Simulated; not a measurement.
# Charge state 0 of O_i (6-fold void) in ZrO2 (P2_1/c)

How does the lattice of ZrO2 (P2_1/c) respond to O_i (6-fold void) at charge 0, and which states lie at the filling edge? The model is a cell of 96 host atoms with 1 O put in.

Calculated with an electronic-structure code; plane-wave PAW DFT, r2SCAN; relaxation and single points of a defect supercell.

**1. The starting structure**

The cell holds 97 atoms: 32 Zr and 65 O. Cell: a = 10.304 Å, b = 10.454 Å, c = 10.658 Å, α = 90.0°, β = 99.4°, γ = 90.0°. It derives from ZrO2 (space group P2_1/c). Nearest the centre at fractional (0.435, 0.018, 0.234): O97 at 0.00 Å, Zr25 at 2.03 Å, O54 at 2.03 Å, O36 at 2.03 Å, O9 at 2.03 Å, O35 at 2.17 Å, O53 at 2.21 Å, O32 at 2.62 Å.

The host's dielectric constants go in as inputs: principal values (4.99, 5.46, 5.48) for the electrons alone, principal values (17.55, 22.75, 24.92) with the ions, computed on the host (DFPT, PBEsol, on the r2SCAN cell), and a cell off the functional's own equilibrium shifts the ionic part.

The cell's shortest repeat is 10.3 Å.

**2. Relaxing the atoms, r2SCAN**

Each atom starts 0.05 Å or so off its site in a random direction. Forces are taken at one point at (¼, ¼, ¼).

q0.relax/input.yaml reads:

```yaml
crystal:
  lattice:
    - [10.30448712, 0.0, 0.00352834]
    - [0.0, 10.45403705, 0.0]
    - [-1.74354127, 0.0, 10.51483505]
  atoms:
    - { symbol: Zr, position: [0.36192815, 0.47894413, 0.39512011] }
    - { symbol: Zr, position: [0.36192815, 0.27105587, 0.14512011] }
    - { symbol: Zr, position: [0.13807185, 0.22894413, 0.35487989] }
    - { symbol: Zr, position: [0.13807185, 0.02105587, 0.10487989] }
    - { symbol: O, position: [0.0346024, 0.08315554, 0.42201239] }
    - { symbol: O, position: [0.0346024, 0.16684446, 0.17201239] }
    - { symbol: O, position: [0.27519842, 0.12868602, 0.01104655] }
    - { symbol: O, position: [0.22480158, 0.37868602, 0.23895345] }
    - { symbol: O, position: [0.27519842, 0.12131398, 0.26104655] }
[... 1 atom line left out ...]
    - { symbol: O, position: [0.4653976, 0.33315554, 0.32798761] }
    - { symbol: O, position: [0.4653976, 0.41684446, 0.07798761] }
[... 4 atom lines left out ...]
    - { symbol: O, position: [0.0346024, 0.08315554, 0.92201239] }
[... 1 atom line left out ...]
    - { symbol: O, position: [0.27519842, 0.12868602, 0.51104655] }
[... 2 atom lines left out ...]
    - { symbol: O, position: [0.22480158, 0.37131398, 0.98895345] }
[... 2 atom lines left out ...]
    - { symbol: Zr, position: [0.36192815, 0.97894413, 0.39512011] }
    - { symbol: Zr, position: [0.36192815, 0.77105587, 0.14512011] }
    - { symbol: Zr, position: [0.13807185, 0.72894413, 0.35487989] }
[... 3 atom lines left out ...]
    - { symbol: O, position: [0.27519842, 0.62868602, 0.01104655] }
    - { symbol: O, position: [0.22480158, 0.87868602, 0.23895345] }
    - { symbol: O, position: [0.27519842, 0.62131398, 0.26104655] }
    - { symbol: O, position: [0.22480158, 0.87131398, 0.48895345] }
    - { symbol: O, position: [0.4653976, 0.83315554, 0.32798761] }
    - { symbol: O, position: [0.4653976, 0.91684446, 0.07798761] }
    - { symbol: Zr, position: [0.36192815, 0.97894413, 0.89512011] }
[... 8 atom lines left out ...]
    - { symbol: O, position: [0.22480158, 0.87131398, 0.98895345] }
    - { symbol: O, position: [0.4653976, 0.83315554, 0.82798761] }
    - { symbol: O, position: [0.4653976, 0.91684446, 0.57798761] }
[... 2 atom lines left out ...]
    - { symbol: Zr, position: [0.63807185, 0.22894413, 0.35487989] }
    - { symbol: Zr, position: [0.63807185, 0.02105587, 0.10487989] }
    - { symbol: O, position: [0.5346024, 0.08315554, 0.42201239] }
    - { symbol: O, position: [0.5346024, 0.16684446, 0.17201239] }
    - { symbol: O, position: [0.77519842, 0.12868602, 0.01104655] }
    - { symbol: O, position: [0.72480158, 0.37868602, 0.23895345] }
    - { symbol: O, position: [0.77519842, 0.12131398, 0.26104655] }
[... 6 atom lines left out ...]
    - { symbol: Zr, position: [0.63807185, 0.02105587, 0.60487989] }
    - { symbol: O, position: [0.5346024, 0.08315554, 0.92201239] }
    - { symbol: O, position: [0.5346024, 0.16684446, 0.67201239] }
    - { symbol: O, position: [0.77519842, 0.12868602, 0.51104655] }
[... 5 atom lines left out ...]
    - { symbol: Zr, position: [0.86192815, 0.97894413, 0.39512011] }
[... 1 atom line left out ...]
    - { symbol: Zr, position: [0.63807185, 0.72894413, 0.35487989] }
[... 2 atom lines left out ...]
    - { symbol: O, position: [0.5346024, 0.66684446, 0.17201239] }
[... 1 atom line left out ...]
    - { symbol: O, position: [0.72480158, 0.87868602, 0.23895345] }
[... 1 atom line left out ...]
    - { symbol: O, position: [0.72480158, 0.87131398, 0.48895345] }
[... 1 atom line left out ...]
    - { symbol: O, position: [0.9653976, 0.91684446, 0.07798761] }
[... 9 atom lines left out ...]
    - { symbol: O, position: [0.72480158, 0.87131398, 0.98895345] }
[... 2 atom lines left out ...]
    - { symbol: O, position: [0.435378, 0.017799, 0.233722] }
  host:
    repeats: [2, 2, 2]
    atoms:
      - { symbol: Zr, position: [0.7238563, 0.95788826, 0.79024022] }
      - { symbol: Zr, position: [0.7238563, 0.54211174, 0.29024022] }
      # ... 10 more atoms of the perfect host
basis:
  ecutwfc: 500
  xc_grid: 2
hamiltonian:
  xc: r2scan
  pseudopotentials: { kind: paw, paw: { folder: soft_1 } }
kpoints:
  mp_grid: { grid: [1, 1, 1], shift: [0.25, 0.25, 0.25] }
scf:
  occupations: { method: fixed }
  max_iter: 80
output:
  forces: true
  charged_corrections:
    epsilon: [[5.41, 0.0, 0.17], [0.0, 5.46, 0.0], [0.17, 0.0, 5.06]]
    static_epsilon: [[24.57, 0.0, 1.56], [0.0, 22.75, 0.0], [1.56, 0.0, 17.9]]
    defect_position: [0.435378, 0.017799, 0.233722]
relax:
  f_tol: 0.02
  max_steps: 80
  random_displacement: { amplitude: 0.05, seed: 7794 }
checkpoint:
  write: "../q0.relax.run"
  compress: false
  write_wavefunctions: true
  write_every: 100000
```

Run with:

```
$ dft run input.yaml --threads 6 --pin off --max-ram 37683MiB --backend cuda --events-out ev --progress --plain --runs-dir out
```

Numbers of over 12 decimals in the logs are rounded to 6 here.

What it wrote:

```text
[... repeated set-up lines and file paths are left out, and long positions are rounded to six places ...]
Engine: dft, x86_64-unknown-linux-gnu
Pseudopotentials: kind: paw
Pseudopotential: Zr, paw, valence charge 12, recommended cutoff 500 eV (meta_gga), soft_1/Zr.paw
Pseudopotential: O, paw, valence charge 6, recommended cutoff 500 eV (meta_gga), soft_1/O.paw
Functional definition: r2SCAN
  parameter k0 = 0.174
  parameter k1 = 0.065
  parameter a1 = 4.9479
  exchange = r2scan_x(k0 = k0, k1 = k1, a1 = a1)
  correlation = r2scan_c
device memory: the entry about to start is reckoned to put 6.4 GiB on a device that reports 78.6 GiB free
GPU FFT provider: cuFFT
GPU libraries: cuBLAS 13.8.2, cuFFT 12.4.0, cuSOLVER 12.3.4
Crystal: 97 atoms, lattice volume = 1132.759 Å³
Basis set: ecut = 500 eV, 28759 PW (Γ), exchange–correlation on 160×160×160 points (8 copies of the dense FFT grid, shifted against one another)
Bands: 484, of which v1, the nominal top of the filled ones, is band 387 counted from 1 (386 counted from 0)
Symmetry: 1 space group operations
k-points: 1
Non-local potential: Zr, projectors of the file, l = 0: 3, l = 1: 2, l = 2: 2, l = 3: 1
Non-local potential: O, projectors of the file, l = 0: 2, l = 1: 2, l = 2: 1
PAW form: soft (Blöchl's): semilocal exchange-correlation on the pseudo side does not see the compensation charge
PAW frozen core: Zr, regenerated for the run's functional (the file was generated under x = pbe(κ = 0.804, μ = 0.219515), c = pbe(β = 0.066725))
PAW frozen core: O, regenerated for the run's functional (the file was generated under x = pbe(κ = 0.804, μ = 0.219515), c = pbe(β = 0.066725))
PAW one-centre angular grid: Zr, 590 points (default); XC on 160 Gauss nodes
PAW one-centre angular grid: O, 302 points (default); XC on 160 Gauss nodes
Initial density: superposition of atomic densities (chi_scale 0.1, normalization cell, long waves kept (reshape's long-wave potential 0.27 eV rms))
Initial wavefunctions: pseudopotential atomic-orbital guess
GPU buffer pool allocated for 512000 grid points (all kernels)
GPU transforms: local potential: pruned to the plane-wave sphere, on 75×80×80; band sums: pruned to the plane-wave sphere, on 80×80×80
Functional: x = r2scan, c = r2scan; τ floored in thin density (d = 2e-4 eV/Å³)
SCF iter   1: F=—  HF=-171381.705559 eV  |F-HF|=—  |Δ(HF+E_count)|=         —  Δρ=6.93e-2  dr2=5.99e1  dr2_τ=8.96e0  ethr=3.10e-3  ⟨swp⟩=5.0  Hψ=1325  notcnv=0  defer=94
preconditioner: auto → Resta (q_TF=auto, 2.561 Å⁻¹)  ε∞=5.1  [insulator: Δε(μ)=0.706 eV  Ē_g=12.332 eV  n_scr=316 (ndim 8)  ℏωp=25.1 eV  f_vac=0.000  ε∞_Penn≈5.1]
SCF iter   2: F=—  HF=-171381.017550 eV  |F-HF|=—  |Δ(HF+E_count)|=   6.88e-1  Δρ=4.04e-2  dr2=1.37e1  dr2_τ=1.92e0  ethr=3.10e-3  ⟨swp⟩=5.0  Hψ=786  notcnv=0  defer=93
SCF iter   3: F=—  HF=-171383.164134 eV  |F-HF|=—  |Δ(HF+E_count)|=    2.15e0  Δρ=2.38e-2  dr2=5.96e0  dr2_τ=4.48e-1  ethr=1.77e-3  ⟨swp⟩=3.0  Hψ=719  notcnv=0  defer=93
SCF iter   4: F=—  HF=-171383.389719 eV  |F-HF|=—  |Δ(HF+E_count)|=   2.26e-1  Δρ=1.46e-2  dr2=2.22e0  dr2_τ=2.41e-1  ethr=7.70e-4  ⟨swp⟩=3.0  Hψ=780  notcnv=0  defer=94
SCF iter   5: F=—  HF=-171383.158683 eV  |F-HF|=—  |Δ(HF+E_count)|=   2.31e-1  Δρ=4.74e-3  dr2=2.46e-1  dr2_τ=2.06e-2  ethr=2.87e-4  ⟨swp⟩=3.0  Hψ=778  notcnv=0  defer=95
SCF iter   6: F=—  HF=-171383.163975 eV  |F-HF|=—  |Δ(HF+E_count)|=   5.29e-3  Δρ=3.11e-3  dr2=8.78e-2  dr2_τ=8.39e-3  ethr=3.18e-5  ⟨swp⟩=3.0  Hψ=654  notcnv=0  defer=95
SCF iter   7: F=—  HF=-171383.167841 eV  |F-HF|=—  |Δ(HF+E_count)|=   3.87e-3  Δρ=1.61e-3  dr2=2.47e-2  dr2_τ=2.36e-3  ethr=1.13e-5  ⟨swp⟩=3.0  Hψ=655  notcnv=0  defer=95
SCF iter   8: F=—  HF=-171383.168566 eV  |F-HF|=—  |Δ(HF+E_count)|=   7.25e-4  Δρ=5.26e-4  dr2=2.61e-3  dr2_τ=3.07e-4  ethr=3.19e-6  ⟨swp⟩=3.0  Hψ=654  notcnv=0  defer=95
SCF iter   9: F=—  HF=-171383.165781 eV  |F-HF|=—  |Δ(HF+E_count)|=   2.78e-3  Δρ=1.92e-4  dr2=3.30e-4  dr2_τ=2.91e-5  ethr=3.37e-7  ⟨swp⟩=2.0  Hψ=680  notcnv=0  defer=94
SCF iter  10: F=—  HF=-171383.165912 eV  |F-HF|=—  |Δ(HF+E_count)|=   1.30e-4  Δρ=9.10e-5  dr2=8.52e-5  dr2_τ=1.02e-5  ethr=4.27e-8  ⟨swp⟩=2.0  Hψ=651  notcnv=0  defer=94
SCF iter  11: F=-171383.165905 eV  HF=-171383.165905 eV  |F-HF|=1.39e-7  |Δ(HF+E_count)|=   6.62e-6  Δρ=3.06e-5  dr2=7.16e-6  dr2_τ=6.09e-7  ethr=1.29e-9  ⟨swp⟩=3.0  Hψ=1645  notcnv=0
SCF 1 converged in 11 iterations: F = -171383.165905 eV  dr2 = 7.16e-6
  greatest PAW one-centre occupation: 1.005 electrons in one spin orbital (limit 2), on the Zr atom at site 24 (counted from 0), in its partial waves of l = 0
relax step   1: F+E_penalty+E_count = -171383.16590480 eV  Δ(F+E_penalty+E_count) = +0.000e0 eV  max|allowed force component| = 2.707e0 eV/Å  Δτ_max = 0.0000 Å  (11 SCF iters, dr2 threshold 1.00e-5 eV, accepted)
[... the SCF cycles and remarks between the steps are left out from here to the last step ...]
relax step   2: F+E_penalty+E_count = -171385.84089474 eV  Δ(F+E_penalty+E_count) = -2.675e0 eV  max|allowed force component| = 1.051e0 eV/Å  Δτ_max = 0.1969 Å  (8 SCF iters, dr2 threshold 1.00e-4 eV, accepted)
relax step   3: F+E_penalty+E_count = -171386.60874875 eV  Δ(F+E_penalty+E_count) = -7.679e-1 eV  max|allowed force component| = 1.836e0 eV/Å  Δτ_max = 0.2000 Å  (8 SCF iters, dr2 threshold 6.90e-5 eV, accepted)
relax step   4: F+E_penalty+E_count = -171387.27581888 eV  Δ(F+E_penalty+E_count) = -6.671e-1 eV  max|allowed force component| = 1.864e0 eV/Å  Δτ_max = 0.1955 Å  (7 SCF iters, dr2 threshold 1.00e-4 eV, accepted)
relax step   5: F+E_penalty+E_count = -171387.72811694 eV  Δ(F+E_penalty+E_count) = -4.523e-1 eV  max|allowed force component| = 1.359e0 eV/Å  Δτ_max = 0.1978 Å  (7 SCF iters, dr2 threshold 1.00e-4 eV, accepted)
relax step   6: F+E_penalty+E_count = -171387.92234642 eV  Δ(F+E_penalty+E_count) = -1.942e-1 eV  max|allowed force component| = 1.278e0 eV/Å  Δτ_max = 0.1862 Å  (6 SCF iters, dr2 threshold 1.00e-4 eV, accepted)
relax step   7: F+E_penalty+E_count = -171388.48067433 eV  Δ(F+E_penalty+E_count) = -5.583e-1 eV  max|allowed force component| = 4.319e-1 eV/Å  Δτ_max = 0.2000 Å  (6 SCF iters, dr2 threshold 1.00e-4 eV, accepted)
relax step   8: F+E_penalty+E_count = -171388.52740918 eV  Δ(F+E_penalty+E_count) = -4.673e-2 eV  max|allowed force component| = 6.781e-1 eV/Å  Δτ_max = 0.2000 Å  (6 SCF iters, dr2 threshold 2.13e-5 eV, accepted)
relax step   9: F+E_penalty+E_count = -171388.65113601 eV  Δ(F+E_penalty+E_count) = -1.237e-1 eV  max|allowed force component| = 9.316e-1 eV/Å  Δτ_max = 0.2000 Å  (6 SCF iters, dr2 threshold 5.25e-5 eV, accepted)
relax step  10: F+E_penalty+E_count = -171388.75787941 eV  Δ(F+E_penalty+E_count) = -1.067e-1 eV  max|allowed force component| = 3.401e-1 eV/Å  Δτ_max = 0.2000 Å  (6 SCF iters, dr2 threshold 1.00e-4 eV, accepted)
relax step  11: F+E_penalty+E_count = -171388.79538702 eV  Δ(F+E_penalty+E_count) = -3.751e-2 eV  max|allowed force component| = 1.951e-1 eV/Å  Δτ_max = 0.0956 Å  (6 SCF iters, dr2 threshold 1.54e-5 eV, accepted)
relax step  12: F+E_penalty+E_count = -171388.79898881 eV  Δ(F+E_penalty+E_count) = -3.602e-3 eV  max|allowed force component| = 4.245e-1 eV/Å  Δτ_max = 0.0949 Å  (7 SCF iters, dr2 threshold 5.07e-6 eV, accepted)
relax step  13: F+E_penalty+E_count = -171388.80664017 eV  Δ(F+E_penalty+E_count) = -7.651e-3 eV  max|allowed force component| = 2.055e-1 eV/Å  Δτ_max = 0.0333 Å  (5 SCF iters, dr2 threshold 5.93e-5 eV, accepted)
relax step  14: F+E_penalty+E_count = -171388.81284634 eV  Δ(F+E_penalty+E_count) = -6.206e-3 eV  max|allowed force component| = 7.344e-2 eV/Å  Δτ_max = 0.0645 Å  (6 SCF iters, dr2 threshold 9.90e-6 eV, accepted)
relax step  15: F+E_penalty+E_count = -171388.81317884 eV  Δ(F+E_penalty+E_count) = -3.325e-4 eV  max|allowed force component| = 7.890e-2 eV/Å  Δτ_max = 0.0108 Å  (7 SCF iters, dr2 threshold 6.89e-7 eV, accepted)
relax step  16: F+E_penalty+E_count = -171388.81404322 eV  Δ(F+E_penalty+E_count) = -8.644e-4 eV  max|allowed force component| = 1.278e-2 eV/Å  Δτ_max = 0.0086 Å  (6 SCF iters, dr2 threshold 7.95e-7 eV, accepted)
iter 1 solved again at ethr=6.07e-11 eV; its pass at ethr=3.10e-3 eV (dr2=4.70e-7 eV) is discarded
SCF iter   1: F=—  HF=-171388.814044 eV  |F-HF|=—  |Δ(HF+E_count)|=         —  Δρ=7.25e-6  dr2=4.70e-7  dr2_τ=6.12e-8  ethr=6.07e-11  ⟨swp⟩=1.0  Hψ=1172  notcnv=0  defer=89
SCF iter   2: F=-171388.814043 eV  HF=-171388.814043 eV  |F-HF|=8.73e-11  |Δ(HF+E_count)|=   8.05e-8  Δρ=1.80e-6  dr2=3.05e-8  dr2_τ=1.41e-8  ethr=1.29e-11  ⟨swp⟩=3.0  Hψ=1723  notcnv=0
SCF 17 converged in 2 iterations: F = -171388.814043 eV  dr2 = 3.05e-8
relax step  17: F+E_penalty+E_count = -171388.81404349 eV  Δ(F+E_penalty+E_count) = -2.737e-7 eV  max|allowed force component| = 1.272e-2 eV/Å  Δτ_max = 0.0000 Å  (2 SCF iters, accepted)
NSCF: frozen V_eff on 1 k-points
the band table was solved once a step of the walk had ended and its energy, with any forces and stress, was formed, with the checks that follow a solve (2510 applications of the Hamiltonian). They found nothing against the state; [...]
iter 1 solved again at ethr=4.01e-12 eV; its pass at ethr=3.10e-3 eV (dr2=3.11e-8 eV) is discarded
SCF iter   1: F=—  HF=-171388.814043 eV  |F-HF|=—  |Δ(HF+E_count)|=         —  Δρ=1.81e-6  dr2=3.06e-8  dr2_τ=1.41e-8  ethr=4.01e-12  ⟨swp⟩=2.0  Hψ=1730  notcnv=0
SCF iter   2: F=-171388.814044 eV  HF=-171388.814043 eV  |F-HF|=4.48e-9  |Δ(HF+E_count)|=   6.29e-9  Δρ=8.71e-7  dr2=7.63e-9  dr2_τ=9.57e-10  ethr=3.96e-12  ⟨swp⟩=4.0  Hψ=1138  notcnv=0
SCF 18 converged in 2 iterations: F = -171388.814044 eV  dr2 = 7.63e-9
NSCF: frozen V_eff on 1 k-points
the band table was solved once a step of the walk had ended and its energy, with any forces and stress, was formed, with the checks that follow a solve (1782 applications of the Hamiltonian). They found nothing against the state; [...]
SCF converged after 2 iterations
Free energy (F): -171388.814044 eV
Harris-Foulkes:  -171388.814043 eV  (|F-HF|=4.48e-9)
Internal energy: -171388.814044 eV  (E = F + TS)
E sigma→0 (E₀):  -171388.814044 eV
Fermi energy:    10.178129 eV
--- Per-component energies (eV) ---
  E_band       = -3592.583076
  E_kinetic    = 21212.833160
  E_local      = -39989.407109  (includes V_loc(G=0)·N_el)
  E_nonlocal   = 5649.002492
  E_hartree    = 13949.261399
  E_xc         = -9459.231719
  E_vxc        = -13218.629478  (∫ρ·V_xc dr)
  E_paw        = -106082.833962  (= ΣΔE_a)
  E_vpaw       = -5952.510519  (= ΣTr[D̂ρ^β])
  E_aug_tail   = 0.017301  (compensation charges beyond the density's cutoff)
  E_vtau       = 807.589257  (kinetic-family band-sum trace: ∫τ·v_τ [+ j·A + Jᵃ·Aᵃ] dr)
  E_ewald      = -56661.107694
  E_core_change = -7.347912  (= ΣΔE_core)
  E_smearing   = -0.000000  (= −TS)
  E_closure    = 0.000000  (closes the sum)
  Σ components = -171388.814044   (vs F -171388.814044, Δ=0.00e0)
--- Forces (eV/Å), atoms counted from 1 ---
  atom   1  Zr     0.00340490     0.00035826    -0.00066388
  atom   2  Zr     0.00188403     0.00797716     0.00141028
  [... 6 atoms left out ...]
  atom   9  O      0.00159811    -0.00542980    -0.00406423
  [... 15 atoms left out ...]
  atom  25  Zr     0.00253579     0.00145989     0.00520438
  atom  26  Zr    -0.00083580    -0.01277307     0.00413864
  [... 5 atoms left out ...]
  atom  32  O      0.00414422     0.00111413    -0.00039650
  [... 2 atoms left out ...]
  atom  35  O     -0.00545405     0.00296399     0.00200457
  atom  36  O      0.00240607     0.00562961    -0.00103673
  [... 15 atoms left out ...]
  atom  52  Zr     0.00083939     0.00491458     0.00404619
  atom  53  O     -0.00315629    -0.00447530    -0.00357737
  atom  54  O      0.00432699    -0.00427299    -0.00124503
  [... 42 atoms left out ...]
  atom  97  O     -0.00225819    -0.00016773    -0.00076394
  max |Σ_I F_I| component: 4.30e-3 eV/Å
--- Band table (eV) ---
  k-point 0: bands = ["-39.1129", "-39.0689", "-39.0372", "-38.9367", [... 476 left out ...] "17.5346", "17.5636", "17.6115", "17.6758"]
--- Relaxed structure (17 steps of the walk, 17 accepted, 0 SCFs on fresh bases) ---
  F+E_penalty+E_count = -171388.81404349 eV   max|allowed force component| = 1.272e-2 eV/Å
  atoms:
    - { symbol: Zr, position: [0.361666, 0.479522, 0.397622] }
    - { symbol: Zr, position: [0.363113, 0.274332, 0.144977] }
    [... 6 atoms left out ...]
    - { symbol: O, position: [0.276385, 0.122595, 0.260477] }
    [... 15 atoms left out ...]
    - { symbol: Zr, position: [0.362378, 0.979303, 0.394701] }
    - { symbol: Zr, position: [0.358470, 0.766496, 0.153370] }
    [... 5 atoms left out ...]
    - { symbol: O, position: [0.221668, 0.878603, 0.242294] }
    [... 2 atoms left out ...]
    - { symbol: O, position: [0.463468, 0.827613, 0.333526] }
    - { symbol: O, position: [0.489561, 0.867078, 0.047783] }
    [... 15 atoms left out ...]
    - { symbol: Zr, position: [0.639927, 0.024637, 0.108028] }
    - { symbol: O, position: [0.535294, 0.083578, 0.419904] }
    - { symbol: O, position: [0.543179, 0.181784, 0.170415] }
    [... 42 atoms left out ...]
    - { symbol: O, position: [0.437653, -0.032741, 0.122367] }
```

Wall time 30 s (1 × NVIDIA H100 80GB HBM3 with 6 threads of AMD EPYC 7R13 (Zen 3), shared host); peak memory 2.2 GiB.

The steps of the relaxation:

```
step  energy less that of the first step (eV)  largest force component (eV/Å)
   1                                   0.0000                          2.7067
   2                                  -2.6750                          1.0511
   3                                  -3.4428                          1.8361
   4                                  -4.1099                          1.8635
   5                                  -4.5622                          1.3591
   6                                  -4.7564                          1.2775
   7                                  -5.3148                          0.4319
   8                                  -5.3615                          0.6781
   9                                  -5.4852                          0.9316
  10                                  -5.5920                          0.3401
  11                                  -5.6295                          0.1951
  12                                  -5.6331                          0.4245
  13                                  -5.6407                          0.2055
  14                                  -5.6469                          0.0734
  15                                  -5.6473                          0.0789
  16                                  -5.6481                          0.0128
  17                                  -5.6481                          0.0127
```

The atoms that moved most (Å, from the sites as typed, ahead of the random displacement, the mean shift of all atoms taken out):

| atom | dx | dy | dz | length |
| --- | --- | --- | --- | --- |
| O97 | 0.216 | -0.532 | -1.170 | 1.303 |
| O36 | 0.300 | -0.524 | -0.317 | 0.682 |
| O54 | 0.090 | 0.152 | -0.016 | 0.178 |
| O78 | -0.063 | -0.100 | 0.115 | 0.165 |
| O47 | 0.048 | 0.090 | -0.117 | 0.155 |
| Zr26 | -0.051 | -0.051 | 0.088 | 0.114 |
| O35 | -0.031 | -0.062 | 0.059 | 0.091 |
| O89 | -0.030 | 0.072 | 0.041 | 0.088 |

The largest force component ends at 0.0127 eV/Å, within the tolerance of 0.02 eV/Å. The energy fell by 5.65 eV, counted from the randomly displaced start.

Neighbours of O97 at the end:

```csv
atom,distance (Å)
O36,1.468
Zr52,2.198
Zr26,2.295
Zr37,2.421
O54,2.508
O46,2.570
O7,2.617
O35,2.659
```

Among the atoms that came to bonding distance: O36–O97 1.47 Å (from 2.03).

(Continued in part 2 of 2.)

[Logs are printed without paths, hosts, clocks, repeated set-up lines and the standing remarks that a program may print on its own settings, such as how far it seeks lower states.]

[Hosts, paths, dates, database ids (printed as entryN), source tags and the programs' standing remarks are cut or masked in the printed files.]

[A defect's name tells the site on which it was built; relaxed atoms can leave that site.]

[For some hosts the program warned that the k-mesh of the response run may be too coarse for force constants and the static dielectric constant; such warnings are not shown here.]
